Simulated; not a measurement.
# CaH2O2 (Portlandite): how G0W0 depends on its starting point

One-shot GW is not self-consistent; how far does the start matter for CaH2O2 (Portlandite)?

Program: an electronic-structure code. Level of theory: G0W0 on several functionals, plane waves, PAW. Results are calculated unless marked as measured.

In doubt: masses and optical values from hybrid runs of this build are listed as unsure (step 4), which bears on the screening that GW takes from such a start.

### Step 1. Set-up

It takes space group P-3m1 (No. 164, trigonal). Conventional cell: a = 3.589 Å, b = 3.589 Å, c = 4.911 Å, α = 90.00°, β = 90.00°, γ = 120.00°. Ca has 6 O at 2.36 Å nearest. Nearest to H lie 1 O at 0.97 Å. Nearest to O lie 1 H at 0.97 Å and 3 Ca at 2.36 Å. Farther neighbours and most contacts between anions are not listed.

Geometry: measured cell, ions relaxed with PBEsol. The runs that relaxed it are not among those shown. The default PAW set here is soft_2. Its files were made with PBE.

### Step 2. G0W0 on LDA

Now the one-shot GW correction: screening in the RPA, then the self-energy of the levels asked for.

This step: G0W0 on LDA, plane waves, PAW.

The input, input.yaml:

```yaml
crystal:
  lattice:
    - [3.589, 0.0, 0.0]
    - [-1.7945, 3.1081651742, 0.0]
    - [0.0, 0.0, 4.911]
  atoms:
    - { symbol: Ca, position: [0.0, 0.0, 0.0] }
    - { symbol: H, position: [0.3333333333, 0.6666666667, 0.5697504016] }
    - { symbol: H, position: [0.6666666667, 0.3333333333, 0.4302495984] }
    - { symbol: O, position: [0.3333333333, 0.6666666667, 0.7682643583] }
    - { symbol: O, position: [0.6666666667, 0.3333333333, 0.2317356417] }
kpoints:
  mp_grid: { grid: [6, 6, 4] }
hamiltonian:
  xc: lda
scf:
  occupations: { method: fixed }
gw:
  n_empty_bands: 163
  ecut_chi: 120
  qp_bands: [v2, c2]
  qp_kpoints: band_edges
  screening: { model: contour_deformation }
```

Launch:

```bash
dft run input.yaml --threads 3 --pin off --max-ram 92160MiB --backend cuda --events-out ev --progress --plain --runs-dir out --devices 1 --max-vram 13GiB
```

Numbers of over 12 decimals in the logs are rounded to 6 here.

The program printed:

```text
GPUs: using 1 of 1 available (devices: 1).
Engine: dft, x86_64-unknown-linux-gnu
Pseudopotentials: kind: paw
Pseudopotential: Ca, paw, valence charge 10, recommended cutoff 420 eV (normal), Ca.paw
Pseudopotential: H, paw, valence charge 1, recommended cutoff 420 eV (normal), H.paw
Pseudopotential: O, paw, valence charge 6, recommended cutoff 420 eV (normal), O.paw
Functional definition: SPW92
  exchange = slater_x
  correlation = pw_c
device memory: the entry about to start is reckoned to put 0.6 GiB on a device that reports 30.7 GiB free (of which the cap on the GPU budget leaves the run 13.0 GiB)
GPU FFT provider: cuFFT
GPU libraries: cuBLAS 13.8.2, cuFFT 12.4.0, cuSOLVER 12.3.4
Crystal: 5 atoms, lattice volume = 54.783 Å³
Basis set: ecut = 420 eV, 1055 PW (Γ)
Bands: 17, of which v1, the nominal top of the filled ones, is band 12 counted from 1 (11 counted from 0)
Symmetry: 12 space group operations
Space group: P-3m1 (ITA 164), of the structure as read, at distance tolerance 3.8e-5 Å
k-points: 24 of 144
Non-local potential: Ca, projectors of the file, l = 0: 3, l = 1: 2, l = 2: 2
Non-local potential: H, projectors of the file, l = 0: 2, l = 1: 1
Non-local potential: O, projectors of the file, l = 0: 2, l = 1: 2, l = 2: 1
PAW form: soft (Blöchl's): semilocal exchange-correlation on the pseudo side does not see the compensation charge
PAW frozen core: Ca, regenerated for the run's functional, and the local potential with it (the file was generated under x = pbe(κ = 0.804, μ = 0.219515), c = pbe(β = 0.066725))
PAW frozen core: O, regenerated for the run's functional, and the local potential with it (the file was generated under x = pbe(κ = 0.804, μ = 0.219515), c = pbe(β = 0.066725))
PAW one-centre angular grid: Ca, 110 points (default); XC on 64 Gauss nodes
PAW one-centre angular grid: H, 110 points (default); XC on 64 Gauss nodes
PAW one-centre angular grid: O, 110 points (default); XC on 64 Gauss nodes
Initial density: superposition of atomic densities (neutral atoms: chi_scale 0, normalization atom), corrected by the library's trained network
Initial wavefunctions: pseudopotential atomic-orbital guess
GPU buffer pool allocated for 20736 grid points (all kernels)
GPU transforms: local potential and band sums: pruned to the plane-wave sphere, on 24×24×36
Functional: x = slater, c = lda
SCF iter   1: F=—  HF=-2919.011365 eV  |F-HF|=—  |Δ(HF+E_count)|=         —  Δρ=1.34e-2  dr2=8.86e-2  ethr=1.77e-3  ⟨swp⟩=4.4  Hψ=2040  notcnv=0  defer=52
preconditioner: auto → none  [insulator: Δε(μ)=3.738 eV  Ē_g=16.637 eV  n_scr=8 (ndim 8)  ℏωp=23.5 eV  f_vac=0.055  ε∞_Penn≈3.0]
SCF iter   2: F=—  HF=-2918.994525 eV  |F-HF|=—  |Δ(HF+E_count)|=   1.68e-2  Δρ=9.02e-3  dr2=2.70e-2  ethr=3.69e-4  ⟨swp⟩=2.0  Hψ=795  notcnv=0  defer=70
SCF iter   3: F=—  HF=-2918.986802 eV  |F-HF|=—  |Δ(HF+E_count)|=   7.72e-3  Δρ=2.59e-3  dr2=1.93e-3  ethr=1.12e-4  ⟨swp⟩=2.2  Hψ=619  notcnv=0  defer=72
SCF iter   4: F=—  HF=-2918.986153 eV  |F-HF|=—  |Δ(HF+E_count)|=   6.49e-4  Δρ=4.51e-4  dr2=4.35e-5  ethr=8.06e-6  ⟨swp⟩=2.2  Hψ=601  notcnv=0  defer=70
SCF iter   5: F=—  HF=-2918.986145 eV  |F-HF|=—  |Δ(HF+E_count)|=   7.24e-6  Δρ=7.61e-5  dr2=1.42e-6  ethr=1.81e-7  ⟨swp⟩=2.4  Hψ=652  notcnv=0  defer=52
SCF iter   6: F=—  HF=-2918.986145 eV  |F-HF|=—  |Δ(HF+E_count)|=   5.82e-7  Δρ=2.14e-5  dr2=1.87e-7  ethr=4.17e-10  ⟨swp⟩=9.6  Hψ=2579  notcnv=0
SCF iter   7: F=-2918.986145 eV  HF=-2918.986145 eV  |F-HF|=9.66e-9  |Δ(HF+E_count)|=   8.28e-8  Δρ=5.65e-6  dr2=1.48e-8  ethr=4.17e-10  ⟨swp⟩=3.4  Hψ=1238  notcnv=0
SCF 1 converged in 7 iterations: F = -2918.986145 eV  dr2 = 1.48e-8
  greatest PAW one-centre occupation: 0.996 electrons in one spin orbital (limit 2), on the Ca atom at site 0 (counted from 0), in its partial waves of l = 0
device memory: the entry about to start is reckoned to put 0.6 GiB on a device that reports 30.5 GiB free (of which the cap on the GPU budget leaves the run 13.0 GiB)
NSCF: frozen V_eff on 24 k-points, pencils in batches of 32, up to order 68
the band table was solved once the SCF had ended and its energy, with any forces and stress, was formed, with the checks that follow a solve (2152 applications of the Hamiltonian). They found nothing against the state; the energy, forces and stress were not computed again (output.eigenvalues in the input reference)
device memory: the entry about to start is reckoned to put 2.8 GiB on a device that reports 36.5 GiB free (of which the cap on the GPU budget leaves the run 13.0 GiB)
NSCF: frozen V_eff on 24 k-points
G₀W₀ screening: q 1/24
[... further progress lines ...]
SCF converged after 7 iterations
Free energy (F): -2918.986145 eV
Harris-Foulkes:  -2918.986145 eV  (|F-HF|=9.66e-9)
Internal energy: -2918.986145 eV  (E = F + TS)
E sigma→0 (E₀):  -2918.986145 eV
Fermi energy:    2.528815 eV
--- Per-component energies (eV) ---
  E_band       = -210.895343
  E_kinetic    = 654.296886
  E_local      = -1674.977889  (includes V_loc(G=0)·N_el)
  E_nonlocal   = 170.340429
  E_hartree    = 580.306562
  E_xc         = -297.908983
  E_vxc        = -379.600994  (∫ρ·V_xc dr)
  E_paw        = -1112.201798  (= ΣΔE_a)
  E_vpaw       = -141.571575  (= ΣTr[D̂ρ^β])
  E_aug_tail   = 0.002673  (compensation charges beyond the density's cutoff)
  E_ewald      = -1239.321034
  E_core_change = 0.477009  (= ΣΔE_core)
  E_smearing   = -0.000000  (= −TS)
  E_closure    = 0.000000  (closes the sum)
  Σ components = -2918.986145   (vs F -2918.986145, Δ=0.00e0)
--- Band table (eV; the first three rows and the last of 24) ---
  k-point 0: bands = [... 8 lower, 1.3731, 1.3731, 2.5288, 2.5288, 6.4187, 9.9980, 10.3913, 10.3913, ... 1 higher]
  k-point 1: bands = [... 8 lower, 1.4394, 1.4394, 2.4387, 2.4387, 7.0566, 9.7831, 10.3068, 10.3068, ... 1 higher]
  k-point 2: bands = [... 8 lower, 1.5197, 1.5197, 2.3351, 2.3351, 7.9289, 9.5494, 10.2256, 10.2256, ... 1 higher]
  k-point 23: bands = [... 8 lower, 1.4311, 1.4311, 1.4741, 1.6795, 10.3345, 10.3345, 10.6348, 11.3449, ... 1 higher]
--- G₀W₀: contour deformation, 6 samples at zero and on the imaginary axis and 2 off it, 144 q-points, 163 empty bands' worth ---
  eigenvalues of the whole cell's RPA ε∞ on this k-mesh (on a slab, of 1 + 4πα/V) = 2.5075, 2.7223, 2.7223; static W/v taken at q = 0 is 0.377510
  bands read: the sum over 175 bands ends inside a degenerate multiplet in 2 slots, whose members it reads at an even weight; the widest, k=22: bands 175 to 176 (counted from 1) at 1/2 each
  gw.qp_kpoints: band_edges: 20 of 24 stored k-points solved, in 1 pass; an edge of the gap read off the rows below is read off those points alone
    valence top: of the k-points left out ik 16 came nearest to being solved in a further pass, in band 12 (counted from 1, as in the quasiparticle table): it holds the edge there only if its correction is more favourable than any solved in that band by at least 0.517 eV; those differ by 0.105 eV
    conduction bottom: of the k-points left out ik 16 came nearest to being solved in a further pass, in band 13 (counted from 1, as in the quasiparticle table): it holds the edge there only if its correction is more favourable than any solved in that band by at least 2.229 eV; those differ by 1.091 eV
  `?` marks the rows in doubt; gw_qp.tsv's column doubts and the gw_qp event give each row's grounds
    ik  band        ε_KS         Σx   Σc(E_QP)       V_xc       Z   E_QP_lin       E_QP  E_QP is
     0    11      2.5288   -26.1183     4.4080   -20.4481  0.7678     1.2440     1.2667  root
     0    12      2.5288   -26.1183     4.4080   -20.4481  0.7678     1.2440     1.2667  root
     0    13      6.4187    -6.2540    -3.4420   -10.9952  0.8483     7.7319     7.7179  root
     0    14      9.9980    -7.7745    -4.9254   -15.2937  0.8202    12.6975    12.5918  root ?
     1    11      2.4387   -26.0001     4.4254   -20.2919  0.7672     1.1319     1.1558  root
     1    12      2.4387   -26.0001     4.4254   -20.2919  0.7672     1.1319     1.1558  root
     1    13      7.0566    -6.6470    -3.4885   -11.5056  0.8429     8.4437     8.4267  root
     1    14      9.7831    -6.4946    -4.6517   -13.4861  0.8292    12.1997    12.1229  root
     2    11      2.3351   -25.8766     4.4509   -20.1160  0.7664     0.9998     1.0253  root
     2    12      2.3351   -25.8766     4.4509   -20.1160  0.7664     0.9998     1.0253  root
     2    13      7.9289    -6.8896    -3.6020   -11.9642  0.8345     9.4242     9.4015  root
     2    14      9.5494    -5.9469    -4.4810   -12.6163  0.8342    11.8006    11.7379  root
     3    11      1.9221   -24.5058     4.2284   -18.9624  0.7682     0.5804     0.6072  root
     3    12      2.4025   -25.9051     4.4020   -20.2288  0.7673     1.1045     1.1281  root
     3    13      7.1860    -7.4533    -3.3438   -12.1804  0.8386     8.5864     8.5693  root
     3    14      9.4679    -6.7546    -4.3962   -13.3775  0.8327    11.7569    11.6946  root
     4    11      2.0630   -25.1137     4.3207   -19.4793  0.7676     0.7231     0.7493  root
     4    12      2.2176   -25.6084     4.4183   -19.8766  0.7664     0.8781     0.9041  root
     4    13      7.6267    -7.2283    -3.4727   -12.1438  0.8366     9.0896     9.0695  root
     4    14      9.3687    -6.4830    -4.4849   -13.2485  0.8338    11.7155    11.6493  root
     5    11      2.0384   -25.3639     4.4064   -19.6212  0.7662     0.6745     0.7021  root
     5    12      2.2563   -25.7385     4.4359   -19.9879  0.7664     0.9157     0.9416  root
     5    13      8.1124    -6.7913    -3.6758   -12.0141  0.8348     9.6848     9.6593  root
     5    14      9.7346    -6.7327    -4.7412   -13.9402  0.8287    12.2875    12.2010  root
     6    11      1.9155   -24.9363     4.3422   -19.2550  0.7667     0.5483     0.5765  root
[...]
21    11      1.2673   -23.9598     4.3354   -18.2139  0.7639    -0.1779    -0.1431  root
    21    12      2.3196   -25.9128     4.4424   -20.1511  0.7672     0.9743     1.0002  root
    21    13      9.1649    -6.3814    -4.2112   -12.6818  0.8314    11.3108    11.2541  root
    21    14      9.5137    -7.8650    -4.1720   -14.1393  0.8251    11.6721    11.6161  root
    22    11      1.3510   -24.2245     4.3544   -18.4766  0.7639    -0.0759    -0.0425  root
    22    12      2.1005   -25.4755     4.4314   -19.6902  0.7665     0.7183     0.7466  root
    22    13      9.6371    -6.5527    -4.3801   -13.1216  0.8275    11.8940    11.8259  root
    22    14      9.8389    -7.9377    -4.3567   -14.5117  0.8221    12.1236    12.0562  root
```

The job ended after 34 s (1 × NVIDIA H100 80GB HBM3 (shared by 6 runs) with 3 threads of AMD EPYC 7R13 (Zen 3), shared host; peak memory 1.2 GiB; 56 s of CPU time).

This step gave:

```
bands summed                                 : 175
RPA ε∞ on this mesh (eigenvalues)            : 2.507, 2.722, 2.722
plane waves in the screening matrix          : 183
q-points in the mesh                         : 144
G0W0 gap on the mesh                         : 6.451 eV
k of the valence top                         : 0, 0, 0
k of the conduction bottom                   : 0, 0, 0
starting gap on the mesh                     : 3.890 eV
Z at the valence top                         : 0.7678
Z at the conduction bottom                   : 0.8483
least direct G0W0 gap on the computed points : 6.451 eV
```

The gap on the mesh goes from 3.89 eV to 6.45 eV, a correction of +2.56 eV. Between the two edge states, bare exchange in place of the xc potential would open the gap by 10.41 eV, and correlation takes back 7.85 eV.

### Step 3. G0W0 on PBEsol

The same correction from a different start measures what one shot leaves open.

This step: G0W0 on PBEsol, plane waves, PAW.

input.yaml: that of step 2 with these lines changed.

```diff
@@ -14,3 +14,3 @@
 hamiltonian:
-  xc: lda
+  xc: pbesol
 scf:
```

The program printed:

```text
GPUs: using 1 of 1 available (devices: 1).
[...]
GPU FFT provider: cuFFT
GPU libraries: cuBLAS 13.8.2, cuFFT 12.4.0, cuSOLVER 12.3.4
Crystal: 5 atoms, lattice volume = 54.783 Å³
Basis set: ecut = 420 eV, 1055 PW (Γ)
Bands: 17, of which v1, the nominal top of the filled ones, is band 12 counted from 1 (11 counted from 0)
[... 1 set-up line as in the run before ...]
[...]
k-points: 24 of 144
[...]
GPU buffer pool allocated for 20736 grid points (all kernels)
[...]
SCF iter   1: F=—  HF=-2951.267982 eV  |F-HF|=—  |Δ(HF+E_count)|=         —  Δρ=1.08e-2  dr2=5.16e-2  ethr=1.77e-3  ⟨swp⟩=4.5  Hψ=2042  notcnv=0  defer=51
[...]
SCF iter   7: F=-2951.254972 eV  HF=-2951.254972 eV  |F-HF|=6.81e-9  |Δ(HF+E_count)|=   2.23e-7  Δρ=3.55e-6  dr2=4.00e-9  ethr=4.17e-10  ⟨swp⟩=9.5  Hψ=2398  notcnv=0
SCF 1 converged in 7 iterations: F = -2951.254972 eV  dr2 = 4.00e-9
[...]
NSCF: frozen V_eff on 24 k-points, pencils in batches of 32, up to order 68
[...]
NSCF: frozen V_eff on 24 k-points
G₀W₀ screening: q 1/24
[... further progress lines ...]
SCF converged after 7 iterations
Free energy (F): -2951.254972 eV
[...]
Internal energy: -2951.254972 eV  (E = F + TS)
E sigma→0 (E₀):  -2951.254972 eV
Fermi energy:    2.783506 eV
[...]
--- Band table (eV; the first three rows and the last of 24) ---
  k-point 0: bands = [... 8 lower, 1.6393, 1.6393, 2.7835, 2.7835, 6.8109, 10.3419, 10.7349, 10.7349, ... 1 higher]
  k-point 1: bands = [... 8 lower, 1.7048, 1.7048, 2.6948, 2.6948, 7.4546, 10.1415, 10.6532, 10.6532, ... 1 higher]
  k-point 2: bands = [... 8 lower, 1.7840, 1.7840, 2.5929, 2.5929, 8.3416, 9.9333, 10.5746, 10.5746, ... 1 higher]
  k-point 23: bands = [... 8 lower, 1.6988, 1.6988, 1.7462, 1.9544, 10.6821, 10.6821, 10.9978, 11.6981, ... 1 higher]
[...]
0    11      2.7835   -26.1358     4.4435   -20.2274  0.7709     1.2883     1.3186  root
     0    12      2.7835   -26.1358     4.4435   -20.2274  0.7709     1.2883     1.3186  root
     0    13      6.8109    -6.1677    -3.3748   -10.5755  0.8508     7.8523     7.8439  root
     0    14     10.3419    -7.7846    -4.8162   -15.0079  0.8227    12.8333    12.7488  root
     1    11      2.6948   -26.0197     4.4603   -20.0736  0.7703     1.1771     1.2090  root
     1    12      2.6948   -26.0197     4.4603   -20.0736  0.7703     1.1771     1.2090  root
     1    13      7.4546    -6.5493    -3.4177   -11.0696  0.8456     8.5676     8.5572  root
     1    14     10.1415    -6.5831    -4.5638   -13.2978  0.8311    12.3531    12.2924  root
[...]
22    11      1.6215   -24.2683     4.3960   -18.2646  0.7671    -0.0304     0.0137  root
    22    12      2.3638   -25.5060     4.4684   -19.4765  0.7697     0.7652     0.8027  root
    22    13     10.0368    -6.5703    -4.2952   -12.8303  0.8300    12.0524    12.0016  root
    22    14     10.1842    -7.9052    -4.2652   -14.1874  0.8249    12.2529    12.2011  root
```

Run time: 37 s. Hardware: 1 × NVIDIA H100 80GB HBM3 (shared by 6 runs) with 3 threads; peak memory 1.2 GiB; 55 s of CPU time.

This step gave:

```yaml
bands_summed: 175
rpa_eps_infinity_on_this_mesh_eigenvalues: 2.467, 2.665, 2.665
plane_waves_in_the_screening_matrix: 183
q_points_in_the_mesh: 144
g0w0_gap_on_the_mesh: 6.525 eV
k_of_the_valence_top: 0, 0, 0
k_of_the_conduction_bottom: 0, 0, 0
starting_gap_on_the_mesh: 4.027 eV
z_at_the_valence_top: 0.7709
z_at_the_conduction_bottom: 0.8508
least_direct_g0w0_gap_on_the_computed_points: 6.525 eV
```

Against the run with 6×6×4 mesh, 163 empty bands, screening to 120 eV on LDA, the gap moves by +0.07 eV, while the start moved by +0.14 eV.

### Step 4. G0W0 on HSE06

This step: G0W0 on HSE06, plane waves, PAW.

input.yaml: that of step 3 with these lines changed.

```diff
@@ -14,3 +14,3 @@
 hamiltonian:
-  xc: pbesol
+  xc: hse06
 scf:
```

The program printed:

```text
GPUs: using 1 of 1 available (devices: 1).
[...]
davidson cushion auto → on  (no smearing: the cushion is to keep the highest requested band from converging to the state above it; pin scf.eigensolver.cushion to override)
[...]
GPU FFT provider: cuFFT
GPU libraries: cuBLAS 13.8.2, cuFFT 12.4.0, cuSOLVER 12.3.4
Crystal: 5 atoms, lattice volume = 54.783 Å³
Basis set: ecut = 420 eV, 1055 PW (Γ)
[...]
1    13      8.2155    -6.0514    -3.1106    -9.9934  0.8767     9.0505     9.0469  root
     1    14     11.1293    -5.7884    -3.8063   -11.0955  0.8696    12.6458    12.6302  root
[...]
22    11      0.4516   -24.6580     3.7840   -19.9372  0.8103    -0.4937    -0.4852  root
    22    12      1.1872   -25.7034     3.8415   -21.0041  0.8116     0.3228     0.3294  root
    22    13     10.9768    -5.9138    -3.6055   -10.9061  0.8680    12.3771    12.3635  root
    22    14     11.1623    -7.2862    -3.6544   -12.4513  0.8623    12.6887    12.6729  root
[key lines of the parts left out:]
Free energy (F): -2988.479013 eV
Fermi energy:    1.627068 eV
```

Wall time 55 s (1 × NVIDIA H100 80GB HBM3 (shared by 6 runs) with 3 threads); peak memory 1.5 GiB.

This step gave:

```yaml
bands_summed: 175
rpa_eps_infinity_on_this_mesh_eigenvalues: 2.138, 2.219, 2.219
plane_waves_in_the_screening_matrix: 183
g0w0_gap_on_the_mesh: 7.459 eV
k_of_the_valence_top: 0, 0, 0
k_of_the_conduction_bottom: 0, 0, 0
starting_gap_on_the_mesh: 5.922 eV
least_direct_g0w0_gap_on_the_computed_points: 7.459 eV
```

Against the run with 6×6×4 mesh, 163 empty bands, screening to 120 eV on PBEsol, the gap moves by +0.93 eV, while the start moved by +1.89 eV.

### Step 5. Side by side

All on the 6×6×4 mesh with 163 empty bands and screening to 120 eV. Times are wall times on 1 × NVIDIA H100 80GB HBM3 (shared by 6 runs) with 3 threads of AMD EPYC 7R13 (Zen 3), shared host, good to a factor of about two.

```
 start  starting gap (eV)  shift (eV)  G0W0 gap (eV)  RPA ε∞ (harmonic mean)  Z (valence, conduction)  time
   LDA               3.89       +2.56           6.45                    2.65               0.77, 0.85  34 s
PBEsol               4.03       +2.50           6.53                    2.60               0.77, 0.85  37 s
 HSE06               5.92       +1.54           7.46                    2.19               0.81, 0.88  55 s
```

How the two edges are built up, in eV (the quasiparticle level is the starting level plus Σx plus Σc less Vxc):

```
   run               edge  start      Σx     Σc     Vxc     Z    QP
   LDA        valence top   2.53  -26.12   4.41  -20.45  0.77  1.27
   LDA  conduction bottom   6.42   -6.25  -3.44  -11.00  0.85  7.72
PBEsol        valence top   2.78  -26.14   4.44  -20.23  0.77  1.32
PBEsol  conduction bottom   6.81   -6.17  -3.37  -10.58  0.85  7.84
 HSE06        valence top   1.63  -26.28   3.85  -21.67  0.81  0.86
 HSE06  conduction bottom   7.55   -5.76  -3.08   -9.62  0.88  8.32
```

For a hybrid start, Vxc holds its share of exact exchange.

### Step 6. What came out

| Property | Result |
| --- | --- |
| G0W0@LDA | 6.45 eV (start 3.89 eV) |
| G0W0@PBEsol | 6.53 eV (start 4.03 eV) |
| G0W0@HSE06 | 7.46 eV (start 5.92 eV) |
| known limits | not at the basis limit |

**Reading.** The starting gaps span 2.03 eV and the G0W0 gaps 1.01 eV. Between LDA and HSE06, 1.01 eV of the 2.03 eV survives, 50 %. HSE06 screens less than LDA (ε∞ 2.19 against 2.65). Of the 1.01 eV by which its G0W0 gap is higher, the correlation part gives +0.92 eV, and exchange with the one-particle terms, which follow the orbitals, +0.09 eV. The smallest correction, +1.54 eV, is on HSE06, the start nearest to reproducing itself. Bands and cutoff are finite, so the gap is not at the basis limit. The miss can reach some tenths of an eV and take either sign; the mesh is an error of its own.

[Paths, hosts, dates, memory and timing lines, banners, echoed tables and standing remarks are left out of the program output.]

[Logs are printed without paths, hosts, clocks, repeated set-up lines and the standing remarks that a program may print on its own settings, such as how far it seeks lower states.]

[Runs of the session that timed out or met a known fault of the program may be left out.]

[Cells called generated may have been cut or substituted from an entry of the Crystallography Open Database or the Materials Project.]

[Hosts, paths, dates, database ids (printed as entryN), source tags and the programs' standing remarks are cut or masked in the printed files.]
